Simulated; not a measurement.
# Cost against accuracy in the optics of CaH2S2 (model structure)

How far do the settings move the optical read-outs of CaH2S2 (model structure)? The structure is a model built here, which may or may not match a known phase.

Main program and level: unnamed code; DFT, PBE, plane-wave PAW, default files, scalar-relativistic, independent-particle optical response without local fields.

### Step 1. The starting structure

The cell holds 5 atoms: 1 Ca, 2 S and 2 H. Its edges and angles: a = 4.603 Å, b = 4.603 Å, c = 30.666 Å, α = 90.0°, β = 90.0°, γ = 60.0°. All O replaced by S in a single layer of CaH2O2. Vacuum lies along c. The height across the vacuum is the one that the program set for its solve, not the one typed.

### Step 2. Relaxation

The structure was built or cut out here, so it is relaxed before any spectrum is computed.

This step: DFT, PBE, plane-wave PAW, default files, scalar-relativistic, relaxation.

The input, input.yaml:

```yaml
crystal:
  lattice:
    - [4.60322606, 0.0, 0.0]
    - [2.30161303, 3.98651071, 0.0]
    - [0.0, 0.0, 18.88545421]
  atoms:
    - { symbol: Ca, position: [0.66666667, 0.66666667, 0.53845153] }
    - { symbol: S, position: [0.0, 0.0, 0.47063295] }
    - { symbol: S, position: [0.33333333, 0.33333333, 0.59088769] }
    - { symbol: H, position: [0.0, 0.0, 0.40911231] }
    - { symbol: H, position: [0.33333333, 0.33333333, 0.52889497] }
  periodic: [true, true, false]
kpoints:
  mp_grid: { grid: [7, 7, 1] }
scf:
  occupations: { method: fermi_dirac, width: 0.05 }
hamiltonian:
  xc: pbe
  pseudopotentials: { kind: paw }
output:
  forces: true
  stress: true
relax:
  f_tol: 0.02
  max_steps: 50
  cell: {}
```

Launch:

```
> dft run input.yaml --threads 4 --pin off --max-ram 8192MiB --backend cpu --events-out ev --progress --plain --runs-dir out
```

Numbers of over 12 decimals in the logs are rounded to 6 here.

The log of the run:

```text
[...]
cell:  # Å, volume = 537.4433 Å³
    - [4.498562, -7.746692391427558e-18, 0]
    - [2.249281, 3.895869, 0]
    - [0, 0, 30.665821]
  atoms:
    - { symbol: Ca, position: [0.666667, 0.666667, 0.332405] }
    - { symbol: S, position: [2.1867795974774276e-17, -2.590520391481349e-17, 0.287654] }
    - { symbol: S, position: [0.333333, 0.333333, 0.371929] }
    - { symbol: H, position: [1.8843051773410056e-17, -2.5905203914813463e-17, 0.243632] }
    - { symbol: H, position: [0.333333, 0.333333, 0.327386] }
[key lines of the parts left out:]
SCF converged after 6 iterations
Free energy (F): -3656.953501 eV
Fermi energy:    -3.745806 eV
P = ½ c Tr σ = -0.0176 N/m
```

Elapsed: 22 s, on 4 threads of AMD EPYC 7R43, shared host; peak memory 0.78 GiB; 77 s of CPU time.

With the open boundary the program solves in a cell lengthened to 30.7 Å along the normal; volumes below are of that cell.

Relaxation path:

| step | energy less that of the first step (eV) | largest force component (eV/Å) | volume (Å³) |
| --- | --- | --- | --- |
| 1 | 0.0000 | 7.8695 | 562.74 |
| 2 | -1.0095 | 3.1079 | 560.95 |
| 3 | -1.2495 | 0.8584 | 559.03 |
| 4 | -1.2812 | 0.2968 | 548.09 |
| 5 | -1.2910 | 0.0589 | 546.65 |
| 6 | -1.2931 | 0.0372 | 543.00 |
| 7 | -1.2943 | 0.0532 | 538.75 |
| 8 | -1.2946 | 0.0088 | 537.44 |
| 9* | -1.2934 | 0.0086 | 537.44 |

Relaxation steps marked * repeat the geometry before them on a plane-wave basis chosen anew for their cell, so energy and pressure can jump there.

The run keeps the 6 symmetry operations that it works with, so distortions that break them were not tested.

| cell as run | before | after | change |
| --- | --- | --- | --- |
| a (Å) | 4.603 | 4.499 | -2.3 % |
| b (Å) | 4.603 | 4.499 | -2.3 % |

The atoms that moved most (Å, along periodic axes as changes of fractional coordinates times the final cell, across vacuum about the mean position):

| atom | dx | dy | dz | length |
| --- | --- | --- | --- | --- |
| H4 | 0.000 | 0.000 | -0.255 | 0.255 |
| S3 | 0.000 | 0.000 | 0.246 | 0.246 |
| S2 | 0.000 | 0.000 | -0.067 | 0.067 |
| H5 | 0.000 | 0.000 | 0.051 | 0.051 |
| Ca1 | 0.000 | 0.000 | 0.025 | 0.025 |

Final coordinates:

```xyz
5
Lattice="4.4986 0.0000 0.0000 2.2493 3.8959 0.0000 0.0000 0.0000 30.6658" Properties=species:S:1:pos:R:3
Ca    4.4986    2.5972   10.1935
S     0.0000    0.0000    8.8211
S     2.2493    1.2986   11.4055
H     0.0000    0.0000    7.4712
H     2.2493    1.2986   10.0396
```

The relaxation ends with a largest force component of 0.0086 eV/Å.

### Step 3. Spectrum

With the density converged, the vertical transitions are summed over the zone.

This step: DFT, PBE, plane-wave PAW, default files, scalar-relativistic, independent-particle optical response without local fields.

The input, input.yaml:

```yaml
crystal:
  lattice:
    - [4.4985620586, 0.0, 0.0]
    - [2.2492810293, 3.8958690233, 0.0]
    - [0.0, 0.0, 30.665821231]
  atoms:
    - { symbol: Ca, position: [0.6666666667, 0.6666666667, 0.3324054788] }
    - { symbol: S, position: [0.0, 0.0, 0.2876540119] }
    - { symbol: S, position: [0.3333333333, 0.3333333333, 0.3719294604] }
    - { symbol: H, position: [0.0, 0.0, 0.2436322351] }
    - { symbol: H, position: [0.3333333333, 0.3333333333, 0.3273858609] }
  periodic: [true, true, false]
kpoints:
  mp_grid: { grid: [7, 7, 1] }
scf:
  occupations: { method: fixed }
hamiltonian:
  xc: pbe
  pseudopotentials: { kind: paw }
output:
  optics:
    e_range: [0, 20]
    de: 0.05
    sigma: 0.1
    nscf_kmesh: { grid: [9, 9, 1] }
    bands: { spectra_wanted_up_to: 20 }
```

The log of the run:

```text
[...]
Crystal: 5 atoms, lattice volume = 555.019 Å³
Basis set: ecut = 420 eV, 10839 PW (Γ)
Bands: 17, of which v1, the nominal top of the filled ones, is band 12 counted from 1 (11 counted from 0)
[...]
k-points: 8 of 49 (time reversal used)
[...]
SCF 1 converged in 10 iterations: F = -3656.953607 eV  dr2 = 4.29e-12
[...]
SCF converged after 10 iterations
Free energy (F): -3656.953607 eV
[...]
Fermi energy:    -5.703179 eV
[...]
(head of the table of spectra)
# eps_inf(xx yy zz) = 1.521844 1.521844 1.468719
# eps_inf_bands = all
# eps_inf_summed_bands(xx yy zz) = 1.519895 1.519895 1.467196
# eps_inf_completed(xx yy zz) = 1.521844 1.521844 1.468719
# k_sum = mesh_cells
# eps2_relative_error = 0.0009
# eps_inf_relative_error = 0.0049
# f_sum_n_eff(xx yy zz) = 18.728679 18.728679 19.156956 of n_electrons = 24.000000
# f_sum_n_eff_momentum_only(xx yy zz) = 21.697716 21.697716 22.253692
# n_bands = 156
# n_bands_set_by = photon_energy
# valid_up_to_ev = 27.504294
# evaluated_top_ev = 68.950000
# all_electron_strengths = true
# band_completion = completed
# lanczos_steps = 3
# wanted_up_to_ev = 20.000000
# change_inside_cells = 0.0000 (estimated)
```

The job ended after 94 s (4 threads; peak memory 2.1 GiB).

Numbers from this step:

- static polarisability along x: 1.315 Å
- onset (0.5 % absorbance, or the direct gap if higher): 3.920 eV
- strongest absorbance peak: 6.573 eV
- peak absorbance: 13.97 %
- least direct gap on the mesh: 3.920 eV
- bands summed: 156
- spectra valid up to: 27.50 eV
- program's estimate of the k-sum error in Im epsilon: 0.09 %
- electrons in the f-sum: 18.73

The absorbance of the free sheet, E ∥ x or y has structure finer than the step of the table below, so its rows give means over 0.5 eV, whole bins alone (the curve runs from 0 to 20 eV). Peaks (eV: height): 4.30: 3.30, 5.10: 13.5, 5.85: 7.34, 6.55: 13.9, 7.50: 8.67, 8.75: 8.38, 13.05: 9.28.

Table of absorbance of the free sheet, E ∥ x or y by photon energy; means over each step:

photon energy (eV), absorbance of the free sheet, E ∥ x or y (%) and a bar:
```
      3.5        0.0 
      4.0        1.6 ####
      4.5        2.6 #######
      5.0        8.4 ######################
      5.5        6.5 #################
      6.0        5.8 ###############
      6.5       11.3 ##############################
      7.0       10.2 ###########################
      7.5        7.3 ###################
      8.0        5.1 ##############
      8.5        6.0 ################
      9.0        7.5 ####################
      9.5        6.8 ##################
     10.0        5.9 ################
     10.5        5.6 ###############
     11.0        5.0 #############
     11.5        5.0 #############
     12.0        5.8 ###############
     12.5        5.6 ###############
     13.0        7.7 ####################
     13.5        5.4 ##############
     14.0        4.6 ############
     14.5        3.8 ##########
     15.0        3.3 #########
     15.5        2.7 #######
     16.0        2.4 ######
     16.5        2.2 ######
     17.0        2.1 ######
     17.5        1.9 #####
     18.0        1.5 ####
     18.5        1.2 ###
     19.0        1.1 ###
     19.5        0.9 ##
```

### Step 4. Coarser mesh, 6×6×1

The spectrum is a sum over the zone, so the mesh is the first thing to converge.

input.yaml, as its differences from that of step 3:

```diff
@@ -24,3 +24,3 @@
     sigma: 0.1
-    nscf_kmesh: { grid: [9, 9, 1] }
+    nscf_kmesh: { grid: [6, 6, 1] }
     bands: { spectra_wanted_up_to: 20 }
```

The log of the run:

```text
[...]
Crystal: 5 atoms, lattice volume = 555.019 Å³
Basis set: ecut = 420 eV, 10839 PW (Γ)
Bands: 17, of which v1, the nominal top of the filled ones, is band 12 counted from 1 (11 counted from 0)
[...]
k-points: 8 of 49 (time reversal used)
[...]
SCF 1 converged in 10 iterations: F = -3656.953607 eV  dr2 = 4.29e-12
[...]
SCF converged after 10 iterations
Free energy (F): -3656.953607 eV
[...]
Fermi energy:    -5.703179 eV
[...]
(head of the table of spectra)
# eps_inf(xx yy zz) = 1.521815 1.521815 1.468711
# eps_inf_bands = all
# eps_inf_summed_bands(xx yy zz) = 1.519862 1.519862 1.467186
# eps_inf_completed(xx yy zz) = 1.521815 1.521815 1.468711
# k_sum = mesh_cells
# eps2_relative_error = 0.0005
# eps_inf_relative_error = 0.0049
# f_sum_n_eff(xx yy zz) = 18.727964 18.727964 19.157083 of n_electrons = 24.000000
# f_sum_n_eff_momentum_only(xx yy zz) = 21.698661 21.698661 22.254825
# n_bands = 156
# n_bands_set_by = photon_energy
# valid_up_to_ev = 27.514778
# evaluated_top_ev = 68.950000
# all_electron_strengths = true
# band_completion = completed
# lanczos_steps = 3
# wanted_up_to_ev = 20.000000
# change_inside_cells = 0.0000 (estimated)
```

Run time: 69 s. Hardware: 4 threads; peak memory 2 GiB.

This step gave:

```
peak absorbance                                     : 13.98 %
spectra valid up to                                 : 27.51 eV
program's estimate of the k-sum error in Im epsilon : 0.05 %
```

The absorbance of the free sheet has structure finer than the step of the table below, so its rows give means over 0.5 eV, whole bins alone (the curve runs from 0 to 20 eV). Peaks (eV: height): base run 4.30: 3.30, 5.10: 13.5, 5.85: 7.34, 6.55: 13.9, 7.50: 8.67, 8.75: 8.38, 13.05: 9.28; coarser mesh, 6×6×1 4.30: 3.30, 5.10: 13.5, 5.85: 7.34, 6.55: 13.9, 7.50: 8.68, 8.75: 8.38, 13.05: 9.28.

The runs together. Absorbance of the free sheet against photon energy; means over each step:

| photon energy (eV) | base run (%) | coarser mesh, 6×6×1 (%) |
| --- | --- | --- |
| 3.5 | 8.5e-4 | 8.6e-4 |
| 4.0 | 1.60 | 1.60 |
| 4.5 | 2.60 | 2.60 |
| 5.0 | 8.44 | 8.44 |
| 5.5 | 6.46 | 6.45 |
| 6.0 | 5.75 | 5.75 |
| 6.5 | 11.3 | 11.3 |
| 7.0 | 10.2 | 10.2 |
| 7.5 | 7.32 | 7.32 |
| 8.0 | 5.14 | 5.14 |
| 8.5 | 6.05 | 6.05 |
| 9.0 | 7.49 | 7.50 |
| 9.5 | 6.84 | 6.84 |
| 10.0 | 5.93 | 5.93 |
| 10.5 | 5.62 | 5.62 |
| 11.0 | 5.04 | 5.04 |
| 11.5 | 5.03 | 5.03 |
| 12.0 | 5.80 | 5.80 |
| 12.5 | 5.58 | 5.58 |
| 13.0 | 7.69 | 7.69 |
| 13.5 | 5.40 | 5.40 |
| 14.0 | 4.56 | 4.55 |
| 14.5 | 3.76 | 3.75 |
| 15.0 | 3.31 | 3.32 |
| 15.5 | 2.73 | 2.73 |
| 16.0 | 2.42 | 2.42 |
| 16.5 | 2.18 | 2.18 |
| 17.0 | 2.15 | 2.15 |
| 17.5 | 1.93 | 1.93 |
| 18.0 | 1.53 | 1.53 |
| 18.5 | 1.20 | 1.20 |
| 19.0 | 1.05 | 1.05 |
| 19.5 | 0.903 | 0.903 |

The static polarisability stays at 1.32 Å, the least direct gap stays at 3.92 eV, the onset stays at 3.92 eV and the strongest peak stays at 6.57 eV, in 74 % of the base run's time.

### Step 5. Scissors of 0.5 eV

The gap is opened by hand; the transitions move up and the static response falls.

input.yaml, as its differences from that of step 4:

```diff
@@ -24,3 +24,4 @@
     sigma: 0.1
-    nscf_kmesh: { grid: [6, 6, 1] }
+    scissors: 0.5
+    nscf_kmesh: { grid: [9, 9, 1] }
     bands: { spectra_wanted_up_to: 20 }
```

The log of the run:

```text
[...]
Crystal: 5 atoms, lattice volume = 555.019 Å³
Basis set: ecut = 420 eV, 10839 PW (Γ)
Bands: 17, of which v1, the nominal top of the filled ones, is band 12 counted from 1 (11 counted from 0)
[...]
k-points: 8 of 49 (time reversal used)
[...]
SCF 1 converged in 10 iterations: F = -3656.953607 eV  dr2 = 4.29e-12
[...]
SCF converged after 10 iterations
Free energy (F): -3656.953607 eV
[...]
Fermi energy:    -5.703179 eV
[...]
(head of the table of spectra)
# eps_inf(xx yy zz) = 1.486826 1.486826 1.441649
# eps_inf_bands = all
# eps_inf_summed_bands(xx yy zz) = 1.484823 1.484823 1.440094
# eps_inf_completed(xx yy zz) = 1.486826 1.486826 1.441649
# k_sum = mesh_cells
# eps2_relative_error = 0.0009
# eps_inf_relative_error = 0.0051
# f_sum_n_eff(xx yy zz) = 18.701841 18.701841 19.138211 of n_electrons = 24.000000
# f_sum_n_eff_momentum_only(xx yy zz) = 21.658153 21.658153 22.232661
# n_bands = 150
# n_bands_set_by = photon_energy
# valid_up_to_ev = 27.169623
# evaluated_top_ev = 69.050000
# all_electron_strengths = true
# band_completion = completed
# lanczos_steps = 3
# wanted_up_to_ev = 20.000000
# change_inside_cells = 0.0000 (estimated)
```

Wall time 95 s (4 threads); peak memory 2 GiB; 5.9 min of CPU time.

Read-outs, printed or worked out from the files:

- static polarisability along x: 1.227 Å
- onset (0.5 % absorbance, or the direct gap if higher): 4.420 eV
- strongest absorbance peak: 7.072 eV
- peak absorbance: 14.86 %
- least direct gap on the mesh: 4.420 eV
- bands summed: 150
- spectra valid up to: 27.17 eV
- program's estimate of the k-sum error in Im epsilon: 0.09 %
- electrons in the f-sum: 18.70

The absorbance of the free sheet has structure finer than the step of the table below, so its rows give means over 0.5 eV, whole bins alone (the curve runs from 0 to 20 eV). Peaks (eV: height): base run 4.30: 3.30, 5.10: 13.5, 5.85: 7.34, 6.55: 13.9, 7.50: 8.67, 8.75: 8.38, 13.05: 9.28; scissors of 0.5 eV 4.80: 3.67, 5.60: 14.6, 6.35: 7.92, 7.05: 14.8, 9.25: 8.82, 13.55: 9.60.

The runs together. Absorbance of the free sheet against photon energy; means over each step:

| photon energy (eV) | base run (%) | scissors of 0.5 eV (%) |
| --- | --- | --- |
| 3.5 | 8.5e-4 | 0 |
| 4.0 | 1.60 | 9.7e-4 |
| 4.5 | 2.60 | 1.79 |
| 5.0 | 8.44 | 2.89 |
| 5.5 | 6.46 | 9.17 |
| 6.0 | 5.75 | 7.01 |
| 6.5 | 11.3 | 6.20 |
| 7.0 | 10.2 | 12.1 |
| 7.5 | 7.32 | 10.8 |
| 8.0 | 5.14 | 7.77 |
| 8.5 | 6.05 | 5.45 |
| 9.0 | 7.49 | 6.38 |
| 9.5 | 6.84 | 7.88 |
| 10.0 | 5.93 | 7.18 |
| 10.5 | 5.62 | 6.20 |
| 11.0 | 5.04 | 5.88 |
| 11.5 | 5.03 | 5.26 |
| 12.0 | 5.80 | 5.24 |
| 12.5 | 5.58 | 6.03 |
| 13.0 | 7.69 | 5.79 |
| 13.5 | 5.40 | 7.96 |
| 14.0 | 4.56 | 5.59 |
| 14.5 | 3.76 | 4.71 |
| 15.0 | 3.31 | 3.88 |
| 15.5 | 2.73 | 3.42 |
| 16.0 | 2.42 | 2.82 |
| 16.5 | 2.18 | 2.49 |
| 17.0 | 2.15 | 2.24 |
| 17.5 | 1.93 | 2.21 |
| 18.0 | 1.53 | 1.98 |
| 18.5 | 1.20 | 1.58 |
| 19.0 | 1.05 | 1.23 |
| 19.5 | 0.903 | 1.08 |

The static polarisability goes from 1.32 to 1.23 Å, the least direct gap goes from 3.92 to 4.42 eV, the onset goes from 3.92 to 4.42 eV and the strongest peak goes from 6.57 to 7.07 eV, at about the same cost.

### Step 6. One more variant

In this try the input is made faulty on purpose, to show what that does.

input.yaml, as its differences from that of step 5:

```diff
@@ -16,2 +16,3 @@
   occupations: { method: fixed }
+  max_iter: 60
 hamiltonian:
@@ -24,4 +25,4 @@
     sigma: 0.1
-    scissors: 0.5
     nscf_kmesh: { grid: [9, 9, 1] }
     bands: { spectra_wanted_up_to: 20 }
+    scheme: cold
```

The log of the run:

```text
Error: YAML parse error: error: line 28 column 13: output.optics.scheme: cold is refused: its kernel is skewed, so a line and its antiresonant partner do not cancel as a pair of levels closes, which can overweight such pairs tenfold and more. Type one of fermi_dirac, gaussian, methfessel_paxton (the default is gaussian). cold is still served as scf.occupations.method
  --> <input>:28:13
   |
26 |     nscf_kmesh: { grid: [9, 9, 1] }
27 |     bands: { spectra_wanted_up_to: 20 }
28 |     scheme: cold
```

Wall time 0.05 s (4 threads); peak memory 0.03 GiB.

The run ended with an error.

The fault put into the input: cold smearing asked as the line shape (output.optics.scheme = "cold").

The base run's input doesn't have this fault.

### Step 7. Biaxial strain, x +2.0 %, y +2.0 %

Deforming the cell changes overlaps and with them gaps and oscillator strengths.

input.yaml, as its differences from that of step 6:

```diff
@@ -2,4 +2,4 @@
   lattice:
-    - [4.4985620586, 0.0, 0.0]
-    - [2.2492810293, 3.8958690233, 0.0]
+    - [4.5885332998, 0.0, 0.0]
+    - [2.2942666499, 3.9737864038, 0.0]
     - [0.0, 0.0, 30.665821231]
@@ -16,3 +16,2 @@
   occupations: { method: fixed }
-  max_iter: 60
 hamiltonian:
@@ -27,2 +26 @@
     bands: { spectra_wanted_up_to: 20 }
-    scheme: cold
```

The log of the run:

```text
[...]
Crystal: 5 atoms, lattice volume = 577.442 Å³
Basis set: ecut = 420 eV, 11343 PW (Γ)
Bands: 17, of which v1, the nominal top of the filled ones, is band 12 counted from 1 (11 counted from 0)
[...]
k-points: 8 of 49 (time reversal used)
[...]
SCF 1 converged in 10 iterations: F = -3656.934677 eV  dr2 = 5.11e-12
[...]
SCF converged after 10 iterations
Free energy (F): -3656.934677 eV
[...]
Fermi energy:    -5.736271 eV
[...]
(head of the table of spectra)
# eps_inf(xx yy zz) = 1.511122 1.511122 1.450991
# eps_inf_bands = all
# eps_inf_summed_bands(xx yy zz) = 1.509230 1.509230 1.449526
# eps_inf_completed(xx yy zz) = 1.511122 1.511122 1.450991
# k_sum = mesh_cells
# eps2_relative_error = 0.0010
# eps_inf_relative_error = 0.0049
# f_sum_n_eff(xx yy zz) = 18.721609 18.721609 19.160849 of n_electrons = 24.000000
# f_sum_n_eff_momentum_only(xx yy zz) = 21.685290 21.685290 22.250186
# n_bands = 161
# n_bands_set_by = photon_energy
# valid_up_to_ev = 27.503878
# evaluated_top_ev = 68.850000
# all_electron_strengths = true
# band_completion = completed
# lanczos_steps = 3
# wanted_up_to_ev = 20.000000
# change_inside_cells = 0.0000 (estimated)
```

Wall time 99 s (4 threads); peak memory 2.2 GiB.

Read-outs, printed or worked out from the files:

* static polarisability along x: 1.288 Å
* onset (0.5 % absorbance, or the direct gap if higher): 3.883 eV
* strongest absorbance peak: 6.335 eV
* peak absorbance: 13.61 %
* least direct gap on the mesh: 3.883 eV
* bands summed: 161
* spectra valid up to: 27.50 eV
* program's estimate of the k-sum error in Im epsilon: 0.1 %
* electrons in the f-sum: 18.72

The atoms keep their fractional positions in the strained cell; they aren't relaxed.

(Part 1 of 2 ends here.)

[Logs are printed without paths, hosts, clocks, repeated set-up lines and the standing remarks that a program may print on its own settings, such as how far it seeks lower states.]

[Hosts, paths, dates, database ids (printed as entryN), source tags and the programs' standing remarks are cut or masked in the printed files.]
